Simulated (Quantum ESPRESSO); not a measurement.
Entries from a set of simulations; values are calculated unless marked as measured.

Fixed-spin-moment curve of CrAgS2. Symmetry: R3m, No. 160, trigonal system. Conventional cell: a = 3.497 Å, b = 3.497 Å, c = 20.481 Å, α = 90.00°, β = 90.00°, γ = 120.00°. Nearest to Cr lie 6 S at 2.39 to 2.45 Å. Nearest to Ag lie 4 S at 2.36 to 2.71 Å. Nearest to S lie 1 Ag at 2.36 Å and 3 Cr at 2.39 Å. Nearest to S lie 3 Cr at 2.45 Å and 3 Ag at 2.71 Å. Farther neighbours and most contacts between anions are not listed. The calculation used LDA with U = 2.1 eV on Cr d (ortho-atomic projectors); plane waves with GBRV 1.5 LDA potentials, no spin-orbit coupling (and 1 further level or step) in Quantum ESPRESSO 7.5, with GBRV 1.5 LDA, cutoff 544.23 eV, 8×8×8 k-mesh, 33 bands, fermi-dirac occupations, smearing width 0.1 eV, collinear spin, SCF threshold 8.00e-9, Hubbard form dudarev, Hubbard projectors ortho-atomic, starting moments 3 0 0 0 μB in one of its runs. The moment of the free run is 3.00 μB a cell and the energy at zero total moment is 2018 meV a cell over the lowest. It took 9 runs, 72 min in all on 2 MPI ranks of Arm Neoverse V1, shared host (the runs of this entry). At zero total moment the site moments vanish, so the 2018 meV a cell is the energy of forming them, the change of the Hubbard energy included. The points show one minimum alone. The database entry behind the starting cell differs from later determinations by our own check (c about 0.3 % short). The run is spin-polarised, with a total moment of 3.00 μB a cell (absolute 3.46). The cell holds one seeded atom, so opposed orders, which may lie lower, cannot form in it.

```
Cr Ag S
1.0
     1.74870    1.00961    6.82700
    -1.74870    1.00961    6.82700
     0.00000   -2.01922    6.82700
Cr Ag S
1 1 2
Cartesian
  0.0000 0.0000 0.0000
  0.0000 0.0000 3.1950
  0.0000 0.0000 5.5565
  0.0000 0.0000 15.0351
```

[Logs and program files are shortened in this print: banners, set-up blocks, solver, clock and traceback lines can be left out without a mark of their own.]

[Logs are printed without paths, hosts, clocks, repeated set-up lines and the standing remarks that a program may print on its own settings, such as how far it seeks lower states.]

[Hosts, paths, dates, database ids (printed as entryN), source tags and the programs' standing remarks are cut or masked in the printed files.]

[Where a cell is said to come from a database of computed structures, the database is the Materials Project.]
